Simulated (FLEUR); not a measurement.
# LiVS2: a list in the functional

How far do the magnetic results of LiVS2 hang on the functional?

Method: several functionals; all-electron FLAPW, Dirac cores, scalar-relativistic bands, in FLEUR MaX-R8.1.

### 1. The starting structure

The structure is trigonal, space group P-3m1 (No. 164). Conventional cell: a = 3.380 Å, b = 3.380 Å, c = 6.138 Å, α = 90.00°, β = 90.00°, γ = 120.00°. Nearest to Li lie 6 S at 2.54 Å. Nearest to V lie 6 S at 2.43 Å. Nearest to S lie 3 V at 2.43 Å and 3 Li at 2.54 Å. Farther neighbours and most contacts between anions are not listed.

### 2. Set 1 (LDA (VWN)), start ferro +

Each set takes another functional on the same cell and mesh.

inpgen writes inp.xml from crystal.txt; cutoffs, mixing, functional, smearing and local orbitals are then set in the file. The k list default-1 (kpts.xml, not shown) is a Γ-centred 8×8×4 mesh; where the ranks do not divide the number of points, some are split in two of half the weight.

Input file inp.xml:

```
<?xml version="1.0" encoding="UTF-8" standalone="no"?>
<fleurInput fleurInputVersion="0.39">
   <comment>
      LiVS2
   </comment>
   <calculationSetup>
      <cutoffs Kmax="4.24" Gmax="12.7" GmaxXC="12.7" numbands="0"/>
      <scfLoop itmax="90" minDistance="0.00002" maxIterBroyd="15" imix="Anderson" alpha="0.05" precondParam="0.0" spinf="2.0" sdNocoIR="T"/>
      <coreElectrons ctail="T" frcor="F" kcrel="0" coretail_lmax="0"/>
      <xcFunctional name="vwn" relativisticCorrections="F"/>
      <magnetism jspins="2"/>
      <soc l_soc="F" theta="0.0" phi="0.0" spav="F"/>
      <expertModes spex="0" secvar="F"/>
      <geometryOptimization l_f="F" forcealpha="1.0" forcemix="BFGS" epsdisp="0.00001" epsforce="0.00001"/>
      <ldaU l_linMix="F" mixParam="0.05" spinf="1.0"/>
   </calculationSetup>
   <cell>
      <bzIntegration valenceElectrons="26.0" mode="hist" fermiSmearingEnergy="0.00183747">
         <kPointListSelection listName="default-1"/>
         <xi:include xmlns:xi="http://www.w3.org/2001/XInclude" href="kpts.xml"> </xi:include>
      </bzIntegration>
      <xi:include xmlns:xi="http://www.w3.org/2001/XInclude" href="sym.xml"> </xi:include>
      <bulkLattice scale="1.0">
         <bravaisMatrix>
            <row-1>    6.3878412189664822     0.0000000000000000     0.0000000000000000</row-1>
            <row-2>   -3.1939206094926900     5.5320327709778985     0.0000000000000000</row-2>
            <row-3>    0.0000000000000000     0.0000000000000000    11.5993279254072590</row-3>
         </bravaisMatrix>
      </bulkLattice>
   </cell>
   <atomSpecies>
      <species name="Lithium (Li)" element="Li" atomicNumber="3">
         <mtSphere radius="2.8" gridPoints="925" logIncrement="0.011"/>
         <atomicCutoffs lmax="10" lnonsphr="8"/>
         <electronConfig flipSpins="F">
            <coreConfig>(1s1/2)</coreConfig>
            <valenceConfig>(2s1/2)</valenceConfig>
            <stateOccupation state="(2s1/2)" spinUp="0.500000" spinDown="0.500000"/>
         </electronConfig>
         <energyParameters s="2" p="2" d="3" f="4"/>
      </species>
      <species name="Vanadium (2.002" element="V" atomicNumber="23">
         <mtSphere radius="2.71" gridPoints="895" logIncrement="0.014"/>
         <atomicCutoffs lmax="10" lnonsphr="8"/>
         <electronConfig flipSpins="F">
            <coreConfig>(1s1/2) (2s1/2) (2p1/2) (2p3/2)</coreConfig>
            <valenceConfig>(3s1/2) (3p1/2) (3p3/2) (4s1/2) (3d3/2) (3d5/2)</valenceConfig>
            <stateOccupation state="(3d3/2)" spinUp="0.701" spinDown="0.499"/>
            <stateOccupation state="(3d5/2)" spinUp="1.8" spinDown="0.0"/>
         </electronConfig>
         <energyParameters s="4" p="4" d="3" f="4"/>
         <lo type="SCLO" l="0" n="3" eDeriv="0"/>
         <lo type="SCLO" l="1" n="3" eDeriv="0"/>
      </species>
      <species name="Sulfur (S)" element="S" atomicNumber="16">
         <mtSphere radius="1.77" gridPoints="585" logIncrement="0.02"/>
         <atomicCutoffs lmax="6" lnonsphr="4"/>
         <electronConfig flipSpins="F">
            <coreConfig>(1s1/2) (2s1/2) (2p1/2) (2p3/2)</coreConfig>
            <valenceConfig>(3s1/2) (3p1/2) (3p3/2)</valenceConfig>
            <stateOccupation state="(3p1/2)" spinUp="0.666667" spinDown="0.666667"/>
            <stateOccupation state="(3p3/2)" spinUp="1.333333" spinDown="1.333333"/>
         </electronConfig>
         <energyParameters s="3" p="3" d="3" f="4"/>
      </species>
   </atomSpecies>
   <atomGroups>
      <atomGroup species="Lithium (Li)">
         <relPos label="                   1">.0000000000 .0000000000 1.000/2.000</relPos>
         <force calculate="T" relaxXYZ="TTT"/>
      </atomGroup>
      <atomGroup species="Vanadium (2.002">
         <relPos label="                   2">.0000000000 .0000000000 .0000000000</relPos>
         <force calculate="T" relaxXYZ="TTT"/>
      </atomGroup>
      <atomGroup species="Sulfur (S)">
         <relPos label="                   3">1.000/3.000 -1.000/3.000 .2350000000</relPos>
         <relPos label="                   4">-1.000/3.000 1.000/3.000 -.2350000000</relPos>
         <force calculate="T" relaxXYZ="TTT"/>
      </atomGroup>
   </atomGroups>
   <output dos="F" band="F" slice="F">
      <bandDOS minEnergy="-.5*Htr" maxEnergy="0.5*Htr" sigma="0.015" storeEVData="T"/>
      <plotting iplot="0" polar="F">
         <plot TwoD="T" vec1="  1.0  0.0  0.0" vec2="  0.0  1.0  0.0" vec3="  0.0  0.0  1.0" zero="  0.0  0.0  0.0" file="plot"/>
      </plotting>
      <moessbauerParams electricFieldGradient="F" isomerShift="F" coreHyperfine="F" valenceHyperfine="F"/>
   </output>
</fleurInput>
```

Input file crystal.txt:

```
LiVS2
&input film=F cartesian=F /
3.38029999999  0.00000000000  0.00000000000
-1.69015000000  2.92742567241  0.00000000000
0.00000000000  0.00000000000  6.13810000000
1.8897261246
1.0 1.0 1.0

4
3 0.00000000000  0.00000000000  0.50000000000
23 0.00000000000  0.00000000000  0.00000000000 : 2.002
16 0.33333333333  0.66666666667  0.23500000000
16 0.66666666667  0.33333333333  0.76500000000

&kpt div1=8 div2=8 div3=4 gamma=T /
```

Command:

```sh
> OMP_NUM_THREADS=1 inpgen -f crystal.txt > inpgen.log  # inp.xml is then edited as shown
> OMP_NUM_THREADS=1 mpirun -n 4 fleur_MPI > fleur.log
```

The program printed:

```text
Welcome to FLEUR        (www.flapw.de)
      MaX-Release 8.1          (www.max-centre.eu)

 ========== k-point set info ==========
 Selected k-point list: default-1
 k-point list type: mesh
 0 x 0 x 0
 Number of k points: 36

 ------------Calculation Setup---------------------------
 Number of MPI-tasks      :            4
 Number of PE/node        :            4
 Number of OMP-threads    :            1
 k-points in parallel     :            4
 pe's per k-point         :            1
 No of k-point loops      :            9
 Eigenvalue solver        :       lapack
 Number of basis functions:          592
 Approximate size of matrices (H+S) per k-point:         0.005 GB
 --------------------------------------------------------
Nuclear radius smaller than smallest radial mesh point for atom type 1 -- skipping its core isomer shift
 Iteration:     1   Distance:      10.41697781 me/bohr^3
Nuclear radius smaller than smallest radial mesh point for atom type 1 -- skipping its core isomer shift
 Iteration:     2   Distance:       9.07844576 me/bohr^3
Nuclear radius smaller than smallest radial mesh point for atom type 1 -- skipping its core isomer shift
 Iteration:     3   Distance:       5.67042382 me/bohr^3
Nuclear radius smaller than smallest radial mesh point for atom type 1 -- skipping its core isomer shift
 Iteration:     4   Distance:       5.01940909 me/bohr^3
Nuclear radius smaller than smallest radial mesh point for atom type 1 -- skipping its core isomer shift
 Iteration:     5   Distance:       4.64418825 me/bohr^3
Nuclear radius smaller than smallest radial mesh point for atom type 1 -- skipping its core isomer shift
 Iteration:     6   Distance:       5.48692384 me/bohr^3
Nuclear radius smaller than smallest radial mesh point for atom type 1 -- skipping its core isomer shift
 Iteration:     7   Distance:       2.00292866 me/bohr^3
Nuclear radius smaller than smallest radial mesh point for atom type 1 -- skipping its core isomer shift
 Iteration:     8   Distance:       2.00174838 me/bohr^3
Nuclear radius smaller than smallest radial mesh point for atom type 1 -- skipping its core isomer shift
 Iteration:     9   Distance:       1.01637356 me/bohr^3
Nuclear radius smaller than smallest radial mesh point for atom type 1 -- skipping its core isomer shift
 Iteration:    10   Distance:       1.03434318 me/bohr^3
Nuclear radius smaller than smallest radial mesh point for atom type 1 -- skipping its core isomer shift
[... 37 iterations left out ...]
 Iteration:    48   Distance:       0.00189747 me/bohr^3
Nuclear radius smaller than smallest radial mesh point for atom type 1 -- skipping its core isomer shift
 Iteration:    49   Distance:       0.00102004 me/bohr^3
Nuclear radius smaller than smallest radial mesh point for atom type 1 -- skipping its core isomer shift
 Iteration:    50   Distance:       0.00066370 me/bohr^3
Nuclear radius smaller than smallest radial mesh point for atom type 1 -- skipping its core isomer shift
 Iteration:    51   Distance:       0.00054119 me/bohr^3
Nuclear radius smaller than smallest radial mesh point for atom type 1 -- skipping its core isomer shift
 Iteration:    52   Distance:       0.00018377 me/bohr^3
Nuclear radius smaller than smallest radial mesh point for atom type 1 -- skipping its core isomer shift
 Iteration:    53   Distance:       0.00011118 me/bohr^3
Nuclear radius smaller than smallest radial mesh point for atom type 1 -- skipping its core isomer shift
 Iteration:    54   Distance:       0.00014772 me/bohr^3
Nuclear radius smaller than smallest radial mesh point for atom type 1 -- skipping its core isomer shift
 Iteration:    55   Distance:       0.00008640 me/bohr^3
Nuclear radius smaller than smallest radial mesh point for atom type 1 -- skipping its core isomer shift
 Iteration:    56   Distance:       0.00003210 me/bohr^3
Nuclear radius smaller than smallest radial mesh point for atom type 1 -- skipping its core isomer shift
 Iteration:    57   Distance:       0.00001143 me/bohr^3

 ********************************************************************
 Run finished successfully
 Stop message:
   all done
 ********************************************************************

--- out.xml (last complete iteration) ---
<iteration numberForCurrentRun="   57" overallNumber="   57">
         [... left out ...]
         <bandgap value="0.0087001192" units="eV"/>
         <sumValenceSingleParticleEnergies value="-9.7777977200" units="Htr"/>
         <FermiEnergy value="0.2760515067" units="Htr"/>
         <valenceDensity>
            <mtCharges spin="1">
               <mtCharge atomType="1" total="0.6200538" s="0.1439737" p="0.3002260" d="0.1244349" f="0.0364985"/>
               <mtCharge atomType="2" total="6.2889259" s="1.1976489" p="3.2909957" d="1.7248140" f="0.0573127"/>
               <mtCharge atomType="3" total="1.5534063" s="0.5655843" p="0.9719427" d="0.0150749" f="0.0007126"/>
            </mtCharges>
            <mtCharges spin="2">
               <mtCharge atomType="1" total="0.6200537" s="0.1439737" p="0.3002260" d="0.1244349" f="0.0364985"/>
               <mtCharge atomType="2" total="6.2889226" s="1.1976488" p="3.2909957" d="1.7248107" f="0.0573127"/>
               <mtCharge atomType="3" total="1.5534062" s="0.5655843" p="0.9719427" d="0.0150749" f="0.0007126"/>
            </mtCharges>
            <spinDependentCharge spin="1" total="13.0000018" interstitial="2.9842096" mtSpheres="10.0157922"/>
            <spinDependentCharge spin="2" total="12.9999982" interstitial="2.9842094" mtSpheres="10.0157888"/>
            <totalCharge value="26.0000000000"/>
         </valenceDensity>
         [... left out ...]
         <magneticMomentsInMTSpheres units="muBohr">
            <globalMagMoment atomType="1" vec="0.00000   0.00000   0.00000"/>
            <localMagMoment atomType="1" vec="0.00000   0.00000   0.00000"/>
            <globalMagMoment atomType="2" vec="0.00000   0.00000   0.00000"/>
            <localMagMoment atomType="2" vec="0.00000   0.00000   0.00000"/>
            <globalMagMoment atomType="3" vec="0.00000   0.00000   0.00000"/>
            <localMagMoment atomType="3" vec="0.00000   0.00000   0.00000"/>
         </magneticMomentsInMTSpheres>
         [... left out ...]
         <totalEnergy value="    -1751.0236401784" units="Htr">
            <sumOfEigenvalues value="     -998.6586940709">
               <coreElectrons value="-988.8808963509"/>
               <valenceElectrons value="-9.7777977200"/>
            </sumOfEigenvalues>
            <densityCoulombPotentialIntegral value="-2636.9837490752"/>
            <densityEffectivePotentialIntegral value="-2761.4236817654"/>
            <chargeDenXCDenIntegral value="-94.1149113099"/>
            <FockExchangeEnergyValence value="0.0000000000"/>
            <FockExchangeEnergyCore value="0.0000000000"/>
         [... left out ...]
            <tkbTimesEntropy value="0.0007943318"/>
            <freeEnergy value="-1751.0244345102"/>
            <extrapolationTo0K value="-1751.0240373443"/>
         </totalEnergy>
         <densityConvergence units="me/bohr^3">
            <chargeDensity spin="1" distance="0.0000039605"/>
            <chargeDensity spin="2" distance="0.0000076310"/>
            <overallChargeDensity distance="0.0000041471"/>
            <spinDensity distance="0.0000114296"/>
         </densityConvergence>
      </iteration>
```

Elapsed: 80 s, on 4 MPI ranks of Intel Xeon 6975P-C (Granite Rapids), shared host; peak memory 0.35 GiB; 5.3 min of CPU time.

The spin moment in the muffin-tin sphere vanishes on all atoms.

Numbers from this step:

- free energy: -47647.8022 eV
- program's band gap on this mesh (in a metal only a level spacing): 0.008700 eV
- final state: non-magnetic

After 57 cycles the seed has died away: no moment is left.

### 3. Set 2 (PBE), start ferro +

inp.xml: that of step 2 with these lines changed.

```diff
@@ -9,3 +9,3 @@
       <coreElectrons ctail="T" frcor="F" kcrel="0" coretail_lmax="0"/>
-      <xcFunctional name="vwn" relativisticCorrections="F"/>
+      <xcFunctional name="pbe" relativisticCorrections="F"/>
       <magnetism jspins="2"/>
```

crystal.txt is that of step 2.

The program printed:

```text
[banner, memory and clock lines left out]
Welcome to FLEUR        (www.flapw.de)
      MaX-Release 8.1          (www.max-centre.eu)

 ========== k-point set info ==========
 Selected k-point list: default-1
 k-point list type: mesh
 0 x 0 x 0
 Number of k points: 36

 [... set-up left out ...]
 Iteration:     1   Distance:      10.64774532 me/bohr^3
Nuclear radius smaller than smallest radial mesh point for atom type 1 -- skipping its core isomer shift
 Iteration:     2   Distance:       9.27312546 me/bohr^3
Nuclear radius smaller than smallest radial mesh point for atom type 1 -- skipping its core isomer shift
 Iteration:     3   Distance:       5.72430189 me/bohr^3
Nuclear radius smaller than smallest radial mesh point for atom type 1 -- skipping its core isomer shift
 Iteration:     4   Distance:       3.94609676 me/bohr^3
Nuclear radius smaller than smallest radial mesh point for atom type 1 -- skipping its core isomer shift
 Iteration:     5   Distance:       2.60701978 me/bohr^3
Nuclear radius smaller than smallest radial mesh point for atom type 1 -- skipping its core isomer shift
 Iteration:     6   Distance:       0.96166729 me/bohr^3
Nuclear radius smaller than smallest radial mesh point for atom type 1 -- skipping its core isomer shift
 Iteration:     7   Distance:       0.81732566 me/bohr^3
Nuclear radius smaller than smallest radial mesh point for atom type 1 -- skipping its core isomer shift
 Iteration:     8   Distance:       0.41267944 me/bohr^3
Nuclear radius smaller than smallest radial mesh point for atom type 1 -- skipping its core isomer shift
[... lines left out ...]
Nuclear radius smaller than smallest radial mesh point for atom type 1 -- skipping its core isomer shift
 Iteration:    21   Distance:       0.00195702 me/bohr^3
[...]
Nuclear radius smaller than smallest radial mesh point for atom type 1 -- skipping its core isomer shift
 Iteration:    24   Distance:       0.00008439 me/bohr^3
Nuclear radius smaller than smallest radial mesh point for atom type 1 -- skipping its core isomer shift
 Iteration:    25   Distance:       0.00002544 me/bohr^3
Nuclear radius smaller than smallest radial mesh point for atom type 1 -- skipping its core isomer shift
 Iteration:    26   Distance:       0.00000847 me/bohr^3

 ********************************************************************
 Run finished successfully
 Stop message:
   all done
 ********************************************************************

--- out.xml (last complete iteration) ---
<iteration numberForCurrentRun="   26" overallNumber="   26">
         [... left out ...]
         <bandgap value="0.0018794723" units="eV"/>
         <sumValenceSingleParticleEnergies value="-9.5762441847" units="Htr"/>
         <FermiEnergy value="0.2818884294" units="Htr"/>
         [... left out ...]
         <magneticMomentsInMTSpheres units="muBohr">
            <globalMagMoment atomType="1" vec="0.00000   0.00000   0.02093"/>
            <globalMagMoment atomType="2" vec="0.00000   0.00000   1.69231"/>
            <globalMagMoment atomType="3" vec="0.00000   0.00000  -0.00778"/>
         </magneticMomentsInMTSpheres>
         [... left out ...]
         <totalEnergy value="    -1755.3967433983" units="Htr">
            <sumOfEigenvalues value="    -1000.7398150634">
               <coreElectrons value="-991.1635708787"/>
               <valenceElectrons value="-9.5762441847"/>
            </sumOfEigenvalues>
         [... left out ...]
            <freeEnergy value="-1755.3979388036"/>
            <extrapolationTo0K value="-1755.3973411010"/>
         </totalEnergy>
         <densityConvergence units="me/bohr^3">
            <chargeDensity spin="1" distance="0.0000038013"/>
            <chargeDensity spin="2" distance="0.0000052565"/>
            <overallChargeDensity distance="0.0000035290"/>
            <spinDensity distance="0.0000084680"/>
         </densityConvergence>
      </iteration>
```

Wall time 39 s (4 MPI ranks); peak memory 0.35 GiB.

Spin moment in the muffin-tin sphere by atom:

```
atom  spin moment in the muffin-tin sphere (μB)
 Li1                                       0.02
  V2                                       1.69
  S3                                      -0.01
  S4                                      -0.01
```

Read from the output:

* free energy: -47766.8113 eV
* program's band gap on this mesh (in a metal only a level spacing): 0.001879 eV
* magnetization: 1.801 μB
* final state: ferromagnetic

The largest moment moves by +1.69 μB from set 1, at 0.48 times its CPU time.

### 4. Set 3 (PBEsol), start ferro +

inp.xml: that of step 3 with these lines changed.

```diff
@@ -9,3 +9,3 @@
       <coreElectrons ctail="T" frcor="F" kcrel="0" coretail_lmax="0"/>
-      <xcFunctional name="pbe" relativisticCorrections="F"/>
+      <xcFunctional name="PBEs" relativisticCorrections="F"/>
       <magnetism jspins="2"/>
```

crystal.txt is that of step 3.

The program printed:

```text
[banner, memory and clock lines left out]
Welcome to FLEUR        (www.flapw.de)
      MaX-Release 8.1          (www.max-centre.eu)

 ========== k-point set info ==========
 Selected k-point list: default-1
 k-point list type: mesh
 0 x 0 x 0
 Number of k points: 36

 [... set-up left out ...]
 Iteration:     1   Distance:      10.46928955 me/bohr^3
Nuclear radius smaller than smallest radial mesh point for atom type 1 -- skipping its core isomer shift
 Iteration:     2   Distance:       9.10634587 me/bohr^3
[...]
<sumOfEigenvalues value="     -999.6165517330">
               <coreElectrons value="-989.9729111845"/>
               <valenceElectrons value="-9.6436405485"/>
            </sumOfEigenvalues>
         [... left out ...]
            <freeEnergy value="-1753.0840535437"/>
            <extrapolationTo0K value="-1753.0834001063"/>
         </totalEnergy>
         <densityConvergence units="me/bohr^3">
            <chargeDensity spin="1" distance="0.0000054572"/>
            <chargeDensity spin="2" distance="0.0000044310"/>
            <overallChargeDensity distance="0.0000027499"/>
            <spinDensity distance="0.0000095534"/>
         </densityConvergence>
      </iteration>
```

Wall time 44 s (4 MPI ranks); peak memory 0.36 GiB; 2.9 min of CPU time.

Numbers from this step:

```
free energy                                                       : -47703.8473 eV
program's band gap on this mesh (in a metal only a level spacing) : 1.07e-4 eV
magnetization                                                     : 1.569 μB
final state                                                       : ferromagnetic
largest moment                                                    : 1.474 μB
```

The largest moment moves by -0.22 μB from set 2, at 1.1 times its CPU time.

[end of part 1 of 2]

[Logs and program files are shortened in this print: banners, set-up blocks, solver, clock and traceback lines can be left out without a mark of their own.]

[Logs are printed without paths, hosts, clocks, repeated set-up lines and the standing remarks that a program may print on its own settings, such as how far it seeks lower states.]

[Hosts, paths, dates, database ids (printed as entryN), source tags and the programs' standing remarks are cut or masked in the printed files.]

[Where a cell is said to come from a database of computed structures, the database is the Materials Project.]
